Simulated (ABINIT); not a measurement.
An input for ABINIT 10.8.3.22 (patched build) (KMgH3 (Pm-3m)):

```
acell 3*1.0 Angstrom
rprim 
  4.025000000000 0.000000000000 0.000000000000
  0.000000000000 4.025000000000 0.000000000000
  0.000000000000 0.000000000000 4.025000000000
ntypat 3
znucl 19 12 1
natom 5
typat 1 2 3 3 3
xred 
  0.000000000000 0.000000000000 0.000000000000
  0.500000000000 0.500000000000 0.500000000000
  0.000000000000 0.500000000000 0.500000000000
  0.500000000000 0.000000000000 0.500000000000
  0.500000000000 0.500000000000 0.000000000000
pp_dirpath "pseudos"
pseudos "K.upf, Mg.upf, H.upf"
ecut 38
ngkpt 2 2 2
nshiftk 1
shiftk 0 0 0
kptopt 1
chksymbreak 0
iscf -2
irdden 1
istwfk *1
nband 225
nbdbuf 20
tolwfr 1e-09
nstep 60
prtvol 0
indata_prefix "in"
outdata_prefix "out"
tmpdata_prefix "tmp"
```

```sh
abinit run.abi > log
```

**Question.** How long will it take on 1 MPI rank of Arm Neoverse V1, shared host, and how much memory?

It took 2.9 min; on shared hardware allow 87 s to 5.8 min. Peak host memory was 0.16 GiB.

[Paths, hosts, dates, memory and timing lines, banners, echoed tables and standing remarks are left out of the program output.]

[Logs are printed without paths, hosts, clocks, repeated set-up lines and the standing remarks that a program may print on its own settings, such as how far it seeks lower states.]

[Runs of the session that timed out or met a known fault of the program may be left out.]

[Hosts, paths, dates, database ids (printed as entryN), source tags and the programs' standing remarks are cut or masked in the printed files.]

[G0W0 gaps are taken among the corrected bands and points alone; a level outside them can change the order at an edge.]

[Where the unnamed code stands beside ABINIT at settings called matched, ABINIT's density can come from a denser mesh and the files from another edition; pairs whose starting gaps differed by over 0.03 eV were left out, so agreement reads better than it is.]
